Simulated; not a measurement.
## BePd (Pm-3m): heat capacity C_V against temperature, fitted and tested on a withheld row

System: BePd (Pm-3m), 1 Be and 1 Pd in the cell. Cell as run: a = 2.797, b = 2.797, c = 2.797 Å, angles 90.0, 90.0, 90.0°, 2 atoms. From the study “BePd (Pm-3m): phonons and vibrational spectra”.

Method: DFT PBEsol, scalar-relativistic, plane waves, PAW; PAW set soft_1. Settings shared by all rows: cutoff 420 eV, 16×16×16 k-mesh, 4×4×4 q-mesh, Methfessel-Paxton occupations, smearing width 0.2 eV, PAW set soft 1. The program's warnings: eigensolver not converged. A phonon run warned that its eigensolver left some bands unconverged in a pass. These are harmonic frequencies at zero temperature: anharmonic shifts, linewidths and thermal expansion are left out.

Harmonic thermodynamic functions per atom, from the density of states. Interpolated from a 4×4×4 q mesh.

The table, with one value held back:

| temperature (K) | heat capacity C_V (J/mol-atom/K) |
| --- | --- |
| 0 | 0.00 |
| 50 | 3.88 |
| 100 | 10.11 |
| 200 | 17.90 |
| 300 | ? |
| 400 | 22.70 |
| 500 | 23.46 |
| 600 | 23.90 |
| 700 | 24.17 |
| 800 | 24.34 |
| 900 | 24.47 |
| 1000 | 24.56 |

Q: What heat capacity C_V should the row at temperature = 300 K hold? Fit a suitable law to the other rows.

**Law.** At high temperature the harmonic heat capacity approaches 3R as C_V = 3R (1 − Θ²/20T² + b/T⁴), a parabola in 1/T², with Θ the second-moment Debye temperature. Only rows above 0.85 × 3R are used. In symbols, C_V = c0 + c1 w + c2 w², w = 10⁴/T², with heat capacity C_V in J/mol-atom/K.

**Fit.** Least squares on 7 rows gives c0 = 24.9444, c1 = -39.1084 and c2 = 51.1103.

| temperature (K) | w | computed | fit | computed − fit |
| --- | --- | --- | --- | --- |
| 400 | 0.0625 | 22.70 | 22.700 | 0.000 |
| 500 | 0.04 | 23.46 | 23.462 | -0.002 |
| 600 | 0.027778 | 23.90 | 23.897 | 0.003 |
| 700 | 0.020408 | 24.17 | 24.168 | 0.002 |
| 800 | 0.015625 | 24.34 | 24.346 | -0.006 |
| 900 | 0.012346 | 24.47 | 24.469 | 0.001 |
| 1000 | 0.01 | 24.56 | 24.558 | 0.002 |

The intercept, 24.94, stands against 3R = 24.94 J/(mol K). From the linear term, Θ = √(−20 × 10⁴ c1 / c0) = 560 K.

**Prediction.** At temperature = 300 K, w = 0.11111, so the law predicts 21.230 J/mol-atom/K. The computed value is 21.22 J/mol-atom/K, 0.010 below the prediction (under 0.1 % of it). The row lies beyond the fitted rows, so this is an extrapolation. The miss is 3.7 times the rms residual of the fit, 0.003.

Run time: 3.2 min on 4 threads of Intel Xeon Platinum 8375C at 2.90GHz (Ice Lake), shared host (DFPT phonons, PBEsol, BePd, 2 atoms, k-mesh 16×16×16, cutoff 420 eV, q-mesh 4×4×4).

[Hosts, paths, dates, database ids (printed as entryN), source tags and the programs' standing remarks are cut or masked in the printed files.]
